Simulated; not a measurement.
**λ, α²F and ρ(T) of GeRh (Pnma)**

How good a conductor is GeRh (Pnma) when only phonons scatter, and how much computing does the answer need?

Method: DFT LDA, scalar-relativistic, plane waves, PAW; PAW set soft_1.

Experimental background.

For RhGe (polycrystalline, solid-state reaction), “Strong Electron-Phonon Coupling Superconductivity Induced by a Low-lying Phonon in IrGe” (2018, arxiv:1803.07238) gives, by low-temperature specific heat fit below 6 K: Sommerfeld coefficient γ (normal-state electronic coefficient, per mol formula unit) 3.55 mJ/(mol K²).

## 1. The starting structure

It takes space group Pnma (No. 62, orthorhombic). Conventional cell: a = 5.700 Å, b = 3.250 Å, c = 6.480 Å, α = 90.00°, β = 90.00°, γ = 90.00°. Nearest to Ge lie 6 Rh at 2.49 to 2.57 Å. Rh has 6 Ge at 2.49 to 2.57 Å nearest. Farther neighbours are not listed.

## 2. Relaxing cell and atoms

Lattice constant and positions set the bands and the force constants, so the cell is relaxed first.

Input file input.yaml:

```yaml
crystal:
  lattice:
    - [5.7, 0.0, 0.0]
    - [0.0, 3.25, 0.0]
    - [0.0, 0.0, 6.48]
  atoms:
    - { symbol: Ge, position: [0.809, 0.75, 0.564] }
    - { symbol: Ge, position: [0.191, 0.25, 0.436] }
    - { symbol: Ge, position: [0.691, 0.25, 0.064] }
    - { symbol: Ge, position: [0.309, 0.75, 0.936] }
    - { symbol: Rh, position: [0.993, 0.75, 0.202] }
    - { symbol: Rh, position: [0.007, 0.25, 0.798] }
    - { symbol: Rh, position: [0.507, 0.25, 0.702] }
    - { symbol: Rh, position: [0.493, 0.75, 0.298] }
kpoints:
  mp_grid: { grid: [6, 8, 4] }
hamiltonian:
  xc: lda
  pseudopotentials: { kind: paw, paw: { folder: soft_1 }, xc_functional: pbe }
scf:
  occupations: { method: gaussian, width: 0.1 }
output:
  forces: true
  stress: true
  eigenvalues: true
relax:
  adjacent_minimum: "off"
  f_tol: 0.005
  max_steps: 80
  cell: { stress_tol: 0.05 }
```

Command:

```
> dft run input.yaml --threads 8 --pin off --max-ram 20480MiB --backend cpu --events-out ev --progress --plain --runs-dir out
```

Numbers of over 12 decimals in the logs are rounded to 6 here.

What it wrote:

```text
Engine: dft, aarch64-unknown-linux-gnu
Pseudopotentials: kind: paw
Pseudopotential: Ge, paw, valence charge 14, recommended cutoff 420 eV (normal), soft_1/Ge.paw
Pseudopotential: Rh, paw, valence charge 17, recommended cutoff 420 eV (normal), soft_1/Rh.paw
Functional definition: SPW92
  exchange = slater_x
  correlation = pw_c
Crystal: 8 atoms, lattice volume = 120.042 Å³
Basis set: ecut = 420 eV, 2353 PW (Γ)
Bands: 75, of which v1, the nominal top of the filled ones, is band 62 counted from 1 (61 counted from 0)
Symmetry: 8 space group operations
Space group: Pnma (ITA 62), of the structure as read, at distance tolerance 4.9e-5 Å
k-points: 60 of 192
Non-local potential: Ge, projectors of the file, l = 0: 2, l = 1: 2, l = 2: 3, l = 3: 1
Non-local potential: Rh, projectors of the file, l = 0: 3, l = 1: 2, l = 2: 2, l = 3: 1
PAW form: soft (Blöchl's): semilocal exchange-correlation on the pseudo side does not see the compensation charge
PAW frozen core: Ge, regenerated for the run's functional, and the local potential with it (the file was generated under x = pbe(κ = 0.804, μ = 0.219515), c = pbe(β = 0.066725))
PAW frozen core: Rh, regenerated for the run's functional, and the local potential with it (the file was generated under x = pbe(κ = 0.804, μ = 0.219515), c = pbe(β = 0.066725))
PAW one-centre angular grid: Ge, 590 points (default); XC on 64 Gauss nodes
PAW one-centre angular grid: Rh, 590 points (default); XC on 64 Gauss nodes
Initial density: superposition of atomic densities (chi_scale 0.1, normalization cell, long waves kept (reshape's long-wave potential 0.00 eV rms))
Initial wavefunctions: pseudopotential atomic-orbital guess
Functional: x = slater, c = lda
SCF iter   1: F=—  HF=-41986.401686 eV  |F-HF|=—  |Δ(HF+E_count)|=         —  Δρ=1.19e-1  dr2=2.11e1  ethr=3.10e-3  ⟨swp⟩=5.2  Hψ=14573  notcnv=0  defer=48
preconditioner: auto → Kerker (q_TF=auto, 2.743 Å⁻¹)  [metal: Δε(μ)=0.009 eV  Ē_g=17.486 eV  σ=0.100 eV  W_gap=0.05  n_scr=42 (ndim 8)  ℏωp=32.5 eV  f_vac=0.000  D(μ)=6.23/eV (n_scr^D=60)]
SCF iter   2: F=—  HF=-41983.106779 eV  |F-HF|=—  |Δ(HF+E_count)|=    3.29e0  Δρ=5.46e-2  dr2=4.58e0  ethr=3.10e-3  ⟨swp⟩=2.0  Hψ=6747  notcnv=0  defer=364
SCF iter   3: F=—  HF=-41982.272666 eV  |F-HF|=—  |Δ(HF+E_count)|=   8.34e-1  Δρ=9.39e-3  dr2=7.39e-2  ethr=3.10e-3  ⟨swp⟩=2.0  Hψ=5765  notcnv=0  defer=364
SCF iter   4: F=—  HF=-41982.262819 eV  |F-HF|=—  |Δ(HF+E_count)|=   9.85e-3  Δρ=2.11e-3  dr2=5.74e-3  ethr=5.96e-5  ⟨swp⟩=2.1  Hψ=9134  notcnv=0  defer=360
SCF iter   5: F=—  HF=-41982.257101 eV  |F-HF|=—  |Δ(HF+E_count)|=   5.72e-3  Δρ=1.09e-3  dr2=2.26e-3  ethr=4.63e-6  ⟨swp⟩=2.0  Hψ=5647  notcnv=0  defer=360
SCF iter   6: F=—  HF=-41982.256585 eV  |F-HF|=—  |Δ(HF+E_count)|=   5.16e-4  Δρ=4.27e-4  dr2=2.26e-4  ethr=1.82e-6  ⟨swp⟩=2.0  Hψ=6882  notcnv=0  defer=360
SCF iter   7: F=—  HF=-41982.256524 eV  |F-HF|=—  |Δ(HF+E_count)|=   6.07e-5  Δρ=8.41e-5  dr2=9.67e-6  ethr=1.82e-7  ⟨swp⟩=2.0  Hψ=5690  notcnv=0  defer=360
SCF iter   8: F=—  HF=-41982.256528 eV  |F-HF|=—  |Δ(HF+E_count)|=   3.70e-6  Δρ=2.26e-5  dr2=8.14e-7  ethr=7.80e-9  ⟨swp⟩=2.0  Hψ=5200  notcnv=0  defer=360
SCF iter   9: F=-41982.256527 eV  HF=-41982.256527 eV  |F-HF|=5.91e-9  |Δ(HF+E_count)|=   1.35e-7  Δρ=4.52e-6  dr2=2.31e-8  ethr=8.06e-11  ⟨swp⟩=9.7  Hψ=18198  notcnv=0
SCF 1 converged in 9 iterations: F = -41982.256527 eV  dr2 = 2.31e-8
  greatest PAW one-centre occupation: 0.998 electrons in one spin orbital (limit 2), on the Ge atom at site 3 (counted from 0), in its partial waves of l = 2
relax step   1: F+E_penalty+E_count = -41982.25652738 eV  Δ(F+E_penalty+E_count) = +0.000e0 eV  max|allowed force component| = 1.787e-1 eV/Å  Δτ_max = 0.0000 Å  P = -6.756 GPa  Ω = 120.042 Å³  (9 SCF iters, dr2 threshold 1.00e-7 eV, accepted)
Crystal: 8 atoms, lattice volume = 114.764 Å³
Basis set: ecut = 420 eV, 2253 PW (Γ)
Initial density: handed on by an earlier stage of this run
Initial wavefunctions: those handed on with the density
iter 1 solved again at ethr=2.98e-5 eV; its pass at ethr=3.10e-3 eV (dr2=3.70e-2 eV) is discarded
SCF iter   1: F=—  HF=-41982.364094 eV  |F-HF|=—  |Δ(HF+E_count)|=         —  Δρ=5.46e-3  dr2=3.71e-2  ethr=2.98e-5  ⟨swp⟩=1.7  Hψ=18513  notcnv=0
preconditioner: auto → Kerker (q_TF=auto, 2.764 Å⁻¹)  [metal: Δε(μ)=0.029 eV  Ē_g=17.528 eV  σ=0.100 eV  W_gap=0.16  n_scr=38 (ndim 8)  ℏωp=33.2 eV  f_vac=0.000  D(μ)=4.17/eV (n_scr^D=38)]
SCF iter   2: F=—  HF=-41982.358766 eV  |F-HF|=—  |Δ(HF+E_count)|=   5.33e-3  Δρ=2.87e-3  dr2=9.30e-3  ethr=2.98e-5  ⟨swp⟩=1.0  Hψ=4500  notcnv=0
SCF iter   3: F=—  HF=-41982.357316 eV  |F-HF|=—  |Δ(HF+E_count)|=   1.45e-3  Δρ=6.25e-4  dr2=4.64e-4  ethr=7.50e-6  ⟨swp⟩=2.2  Hψ=5437  notcnv=0
SCF iter   4: F=—  HF=-41982.357148 eV  |F-HF|=—  |Δ(HF+E_count)|=   1.68e-4  Δρ=1.96e-4  dr2=4.67e-5  ethr=3.74e-7  ⟨swp⟩=2.0  Hψ=7155  notcnv=0
SCF iter   5: F=—  HF=-41982.357124 eV  |F-HF|=—  |Δ(HF+E_count)|=   2.39e-5  Δρ=8.70e-5  dr2=1.03e-5  ethr=3.77e-8  ⟨swp⟩=2.0  Hψ=5754  notcnv=0
SCF iter   6: F=-41982.357122 eV  HF=-41982.357122 eV  |F-HF|=1.57e-7  |Δ(HF+E_count)|=   2.10e-6  Δρ=1.77e-5  dr2=3.91e-7  ethr=6.45e-10  ⟨swp⟩=2.9  Hψ=16279  notcnv=0
SCF 2 converged in 6 iterations: F = -41982.357122 eV  dr2 = 3.91e-7
  greatest PAW one-centre occupation: 0.998 electrons in one spin orbital (limit 2), on the Ge atom at site 1 (counted from 0), in its partial waves of l = 2
relax step   2: F+E_penalty+E_count = -41982.35712204 eV  Δ(F+E_penalty+E_count) = -1.006e-1 eV  max|allowed force component| = 5.887e-2 eV/Å  Δτ_max = 0.0077 Å  P = +2.695 GPa  Ω = 114.764 Å³  energy of the carried Pulay correction = +2.871e-3 eV  (6 SCF iters, dr2 threshold 8.00e-7 eV, accepted)
Crystal: 8 atoms, lattice volume = 116.382 Å³
Basis set: ecut = 420 eV, 2273 PW (Γ)
iter 1 solved again at ethr=5.65e-6 eV; its pass at ethr=3.10e-3 eV (dr2=7.01e-3 eV) is discarded
SCF iter   1: F=—  HF=-41982.377802 eV  |F-HF|=—  |Δ(HF+E_count)|=         —  Δρ=2.62e-3  dr2=7.56e-3  ethr=5.65e-6  ⟨swp⟩=2.0  Hψ=19608  notcnv=0
preconditioner: auto → Kerker (q_TF=auto, 2.757 Å⁻¹)  [metal: Δε(μ)=0.027 eV  Ē_g=17.410 eV  σ=0.100 eV  W_gap=0.15  n_scr=42 (ndim 8)  ℏωp=33.0 eV  f_vac=0.000  D(μ)=3.52/eV (n_scr^D=26)]
SCF iter   2: F=—  HF=-41982.376647 eV  |F-HF|=—  |Δ(HF+E_count)|=   1.16e-3  Δρ=1.36e-3  dr2=2.05e-3  ethr=5.65e-6  ⟨swp⟩=1.0  Hψ=4500  notcnv=0
SCF iter   3: F=—  HF=-41982.376273 eV  |F-HF|=—  |Δ(HF+E_count)|=   3.74e-4  Δρ=2.53e-4  dr2=8.71e-5  ethr=1.65e-6  ⟨swp⟩=2.7  Hψ=6980  notcnv=0
SCF iter   4: F=—  HF=-41982.376248 eV  |F-HF|=—  |Δ(HF+E_count)|=   2.54e-5  Δρ=9.58e-5  dr2=9.36e-6  ethr=7.02e-8  ⟨swp⟩=2.0  Hψ=6853  notcnv=0
SCF iter   5: F=—  HF=-41982.376243 eV  |F-HF|=—  |Δ(HF+E_count)|=   5.06e-6  Δρ=3.21e-5  dr2=1.29e-6  ethr=7.55e-9  ⟨swp⟩=2.0  Hψ=5754  notcnv=0
SCF iter   6: F=-41982.376243 eV  HF=-41982.376243 eV  |F-HF|=5.79e-8  |Δ(HF+E_count)|=   2.27e-7  Δρ=9.26e-6  dr2=1.01e-7  ethr=6.45e-10  ⟨swp⟩=5.4  Hψ=17004  notcnv=0
SCF 3 converged in 6 iterations: F = -41982.376243 eV  dr2 = 1.01e-7
relax step   3: F+E_penalty+E_count = -41982.37624253 eV  Δ(F+E_penalty+E_count) = -1.912e-2 eV  max|allowed force component| = 3.363e-2 eV/Å  Δτ_max = 0.0114 Å  P = +0.080 GPa  Ω = 116.382 Å³  energy of the carried Pulay correction = +1.978e-3 eV  (6 SCF iters, dr2 threshold 8.00e-7 eV, accepted)
[...]
relax step   4: F+E_penalty+E_count = -41982.37721199 eV  Δ(F+E_penalty+E_count) = -9.695e-4 eV  max|allowed force component| = 4.773e-2 eV/Å  Δτ_max = 0.0254 Å  P = +0.065 GPa  Ω = 116.732 Å³  energy of the carried Pulay correction = +1.786e-3 eV  (6 SCF iters, dr2 threshold 6.89e-7 eV, accepted)
[...]
relax step   5: F+E_penalty+E_count = -41982.37972121 eV  Δ(F+E_penalty+E_count) = -2.509e-3 eV  max|allowed force component| = 1.082e-2 eV/Å  Δτ_max = 0.0122 Å  P = +0.053 GPa  Ω = 116.671 Å³  energy of the carried Pulay correction = +1.819e-3 eV  (6 SCF iters, dr2 threshold 3.92e-7 eV, accepted)
[...]
relax step   6: F+E_penalty+E_count = -41982.37977845 eV  Δ(F+E_penalty+E_count) = -5.724e-5 eV  max|allowed force component| = 1.048e-3 eV/Å  Δτ_max = 0.0017 Å  P = +0.002 GPa  Ω = 116.683 Å³  energy of the carried Pulay correction = +1.812e-3 eV  (6 SCF iters, dr2 threshold 1.75e-8 eV, accepted)
Initial wavefunctions: pseudopotential atomic-orbital guess (no wavefunctions were taken with the density)
iter 1 solved again at ethr=1.15e-7 eV; its pass at ethr=3.10e-3 eV (dr2=1.43e-4 eV) is discarded
SCF iter   1: F=—  HF=-41982.377785 eV  |F-HF|=—  |Δ(HF+E_count)|=         —  Δρ=7.50e-4  dr2=1.41e-5  ethr=1.15e-7  ⟨swp⟩=3.0  Hψ=25120  notcnv=0
SCF iter   2: F=—  HF=-41982.378008 eV  |F-HF|=—  |Δ(HF+E_count)|=   2.23e-4  Δρ=3.82e-4  dr2=3.72e-6  ethr=1.14e-8  ⟨swp⟩=1.0  Hψ=4500  notcnv=0
SCF iter   3: F=—  HF=-41982.378089 eV  |F-HF|=—  |Δ(HF+E_count)|=   8.13e-5  Δρ=1.40e-5  dr2=1.25e-8  ethr=3.00e-9  ⟨swp⟩=1.0  Hψ=4500  notcnv=0
SCF iter   4: F=—  HF=-41982.378089 eV  |F-HF|=—  |Δ(HF+E_count)|=   2.21e-9  Δρ=2.01e-6  dr2=3.22e-9  ethr=1.01e-11  ⟨swp⟩=2.0  Hψ=7282  notcnv=0
SCF iter   5: F=—  HF=-41982.378089 eV  |F-HF|=—  |Δ(HF+E_count)|=  7.57e-10  Δρ=7.17e-7  dr2=5.36e-10  ethr=2.59e-12  ⟨swp⟩=2.0  Hψ=5963  notcnv=0
SCF iter   6: F=-41982.378089 eV  HF=-41982.378089 eV  |F-HF|=2.18e-11  |Δ(HF+E_count)|=  5.82e-11  Δρ=1.38e-7  dr2=2.21e-11  ethr=1.00e-12  ⟨swp⟩=2.8  Hψ=15952  notcnv=0
SCF 7 converged in 6 iterations: F = -41982.378089 eV  dr2 = 2.21e-11
relax step   7: F+E_penalty+E_count = -41982.37808943 eV  Δ(F+E_penalty+E_count) = +1.689e-3 eV  max|allowed force component| = 1.053e-3 eV/Å  Δτ_max = 0.0000 Å  P = +0.005 GPa  Ω = 116.683 Å³  stress off target by 2.19e-2 GPa  SCF on the basis re-selected at this cell (its energy is not comparable with the rows above)  (6 SCF iters)
basis re-selected at this cell: Δ(F+E_penalty+E_count) = +1.689e-3 eV, ΔP = +0.003 GPa vs the last step (what re-selecting the basis moved, of the pressure what is left beyond the Pulay correction that the steps carried, after the strain that the cell walked since its last selection, with what the two solves' SCF thresholds leave and, on support functions, any second-order correction that the steps lacked; it is no m [...]
SCF converged after 6 iterations
Free energy (F): -41982.378089 eV
Harris-Foulkes:  -41982.378089 eV  (|F-HF|=2.18e-11)
Internal energy: -41982.362356 eV  (E = F + TS)
E sigma→0 (E₀):  -41982.370223 eV
Entropy (-TS):   -0.015733 eV (-1.967 meV/atom)
Fermi energy:    17.250622 eV
--- Per-component energies (eV) ---
  E_band       = -770.480019
  E_kinetic    = 2541.133260
  E_local      = -13696.843028  (includes V_loc(G=0)·N_el)
  E_nonlocal   = 2109.656373
  E_hartree    = 5959.535435
  E_xc         = -1095.649536
  E_vxc        = -1283.763510  (∫ρ·V_xc dr)
  E_paw        = -21666.326027  (= ΣΔE_a)
  E_vpaw       = -2359.734586  (= ΣTr[D̂ρ^β])
  E_aug_tail   = 0.000387  (compensation charges beyond the density's cutoff)
  E_ewald      = -16143.992455
  E_core_change = 10.123234  (= ΣΔE_core)
  E_smearing   = -0.015733  (= −TS)
  E_closure    = -0.000000  (closes the sum)
  Σ components = -41982.378089   (vs F -41982.378089, Δ=0.00e0)
--- Forces (eV/Å), atoms counted from 1 ---
  atom   1  Ge    -0.00105320     0.00000000    -0.00027458
  atom   2  Ge     0.00105320     0.00000000     0.00027458
  atom   3  Ge     0.00105320     0.00000000    -0.00027458
  atom   4  Ge    -0.00105320     0.00000000     0.00027458
  atom   5  Rh    -0.00080155     0.00000000     0.00040420
  atom   6  Rh     0.00080155     0.00000000    -0.00040420
  atom   7  Rh     0.00080155     0.00000000     0.00040420
  atom   8  Rh    -0.00080155     0.00000000    -0.00040420
  max |Σ_I F_I| component: 0.00e0 eV/Å
--- Stress (GPa, compression-positive) ---
       -0.001045       0.000000       0.000000
        0.000000       0.021861       0.000000
        0.000000       0.000000      -0.005376
  P = ⅓ Tr σ = 0.0051 GPa (0.051 kbar)
--- Band table (eV; the first three rows and the last of 60) ---
  k-point 0: bands = [... 58 lower, 15.9814, 16.1650, 16.2610, 16.9795, 17.8562, 18.3553, 19.7561, 19.9883, ... 9 higher]
  k-point 1: bands = [... 58 lower, 16.1035, 16.2304, 16.3044, 16.5518, 18.0220, 19.0999, 19.6548, 20.1530, ... 9 higher]
  k-point 2: bands = [... 58 lower, 16.1505, 16.1505, 16.4263, 16.4263, 18.6099, 18.6099, 20.4804, 20.4804, ... 9 higher]
  k-point 59: bands = [... 58 lower, 15.9817, 15.9817, 16.9200, 16.9200, 16.9200, 16.9200, 20.9414, 20.9414, ... 9 higher]
--- Relaxed structure (6 steps of the walk, 6 accepted, 1 SCFs on fresh bases) ---
  F+E_penalty+E_count = -41982.37808943 eV   max|allowed force component| = 1.053e-3 eV/Å   (the final SCF, on the basis selected at the relaxed cell)
  cell:  # Å, volume = 116.6833 Å³
    - [5.585138, 0.0, 0.0]
    - [0.0, 3.314344, 0.0]
    - [0.0, 0.0, 6.303435]
  atoms:
    - { symbol: Ge, position: [0.807429, 0.75, 0.568382] }
    - { symbol: Ge, position: [0.192571, 0.25, 0.431618] }
    - { symbol: Ge, position: [0.692571, 0.25, 0.068382] }
    - { symbol: Ge, position: [0.307429, 0.75, 0.931618] }
    - { symbol: Rh, position: [0.993729, 0.75, 0.202372] }
    - { symbol: Rh, position: [0.00627138, 0.25, 0.797628] }
    - { symbol: Rh, position: [0.506271, 0.25, 0.702372] }
    - { symbol: Rh, position: [0.493729, 0.75, 0.297628] }
```

Wall time 27 s (8 threads of Arm Neoverse V2, shared host); peak memory 0.96 GiB.

Relaxation path:

```tsv
step	energy less that of the first step (eV)	largest force component (eV/Å)	pressure (GPa)	volume (Å³)
1	0.0000	0.1787	-6.76	120.04
2	-0.1006	0.0589	2.69	114.76
3	-0.1197	0.0336	0.08	116.38
4	-0.1207	0.0477	0.07	116.73
5	-0.1232	0.0108	0.05	116.67
6	-0.1233	0.0010	0.00	116.68
7*	-0.1216	0.0011	0.01	116.68
```

Relaxation steps marked * repeat the geometry before them on a plane-wave basis chosen anew for their cell, so energy and pressure can jump there.

The run keeps the 8 symmetry operations that it works with, so distortions that break them were not tested.

```tsv
conventional cell, symmetrised	before	after	change
a (Å)	5.700	5.585	-2.0 %
b (Å)	3.250	3.314	+2.0 %
c (Å)	6.480	6.303	-2.7 %
volume (Å³/atom)	15.01	14.59	-2.8 %
```

The atoms that moved most (Å, as changes of fractional coordinates times the final cell):

```tsv
atom	dx	dy	dz	length
Ge4	-0.009	0.000	-0.028	0.029
Ge3	0.009	0.000	0.028	0.029
Ge2	0.009	0.000	-0.028	0.029
Ge1	-0.009	0.000	0.028	0.029
```

This step gave:

- pressure: 0.005147 GPa
- volume per atom: 14.59 Å³/atom
- metallic on mesh: yes
- gap on the k-mesh: 0 eV

The largest force is now 0.0011 eV/Å and the largest stress component 0.022 GPa.

## 3. Tight relaxation

Phonons are second derivatives about the minimum, so the remaining forces must be small: the thresholds are tightened.

Input file input.yaml:

```yaml
crystal:
  lattice:
    - [5.58513756, 0.0, 0.0]
    - [0.0, 3.3143439869, 0.0]
    - [0.0, 0.0, 6.3034353653]
  atoms:
    - { symbol: Ge, position: [0.8074285695, 0.75, 0.5683816157] }
    - { symbol: Ge, position: [0.1925714305, 0.25, 0.4316183843] }
    - { symbol: Ge, position: [0.6925714305, 0.25, 0.0683816157] }
    - { symbol: Ge, position: [0.3074285695, 0.75, 0.9316183843] }
    - { symbol: Rh, position: [0.9937286244, 0.75, 0.2023718313] }
    - { symbol: Rh, position: [0.0062713756, 0.25, 0.7976281687] }
    - { symbol: Rh, position: [0.5062713756, 0.25, 0.7023718313] }
    - { symbol: Rh, position: [0.4937286244, 0.75, 0.2976281687] }
kpoints:
  mp_grid: { grid: [6, 8, 4] }
hamiltonian:
  xc: lda
  pseudopotentials: { kind: paw, paw: { folder: soft_1 }, xc_functional: pbe }
scf:
  occupations: { method: methfessel_paxton, width: 0.2 }
output:
  forces: true
  stress: true
  eigenvalues: true
relax:
  adjacent_minimum: "off"
  f_tol: 0.001
  max_steps: 60
  cell: { stress_tol: 0.01 }
```

What it wrote:

```text
[the first part of the log is left out]
  atom   2  Ge    -0.00064620     0.00000000    -0.00001291
  atom   3  Ge    -0.00064620     0.00000000     0.00001291
  atom   4  Ge     0.00064620     0.00000000    -0.00001291
  atom   5  Rh    -0.00010045     0.00000000    -0.00068093
  atom   6  Rh     0.00010045     0.00000000     0.00068093
  atom   7  Rh     0.00010045     0.00000000    -0.00068093
  atom   8  Rh    -0.00010045     0.00000000     0.00068093
  max |Σ_I F_I| component: 1.08e-19 eV/Å
--- Stress (GPa, compression-positive) ---
[...]
cell:  # Å, volume = 116.7003 Å³
    - [5.583555, 0.0, 0.0]
    - [0.0, 3.317023, 0.0]
    - [0.0, 0.0, 6.301047]
  atoms:
    - { symbol: Ge, position: [0.807370, 0.75, 0.568514] }
    - { symbol: Ge, position: [0.192630, 0.25, 0.431486] }
    - { symbol: Ge, position: [0.692630, 0.25, 0.068514] }
    - { symbol: Ge, position: [0.307370, 0.75, 0.931486] }
    - { symbol: Rh, position: [0.993685, 0.75, 0.202497] }
    - { symbol: Rh, position: [0.00631465, 0.25, 0.797503] }
    - { symbol: Rh, position: [0.506315, 0.25, 0.702497] }
    - { symbol: Rh, position: [0.493685, 0.75, 0.297503] }
[key lines of the parts left out:]
P = ⅓ Tr σ = 0.0019 GPa (0.019 kbar)
```

Run time: 15 s. Hardware: 8 threads; peak memory 0.94 GiB; 2 min of CPU time.

Little changed from the start: no atom moved by 0.005 Å and no cell edge by 0.1 %.

This step gave:

* pressure: 0.001915 GPa

The largest force is now 6.8e-4 eV/Å and the largest stress component 0.0092 GPa, small enough for phonons.

(Part 1 of 3 ends here.)

[Logs are printed without paths, hosts, clocks, repeated set-up lines and the standing remarks that a program may print on its own settings, such as how far it seeks lower states.]

[Hosts, paths, dates, database ids (printed as entryN), source tags and the programs' standing remarks are cut or masked in the printed files.]
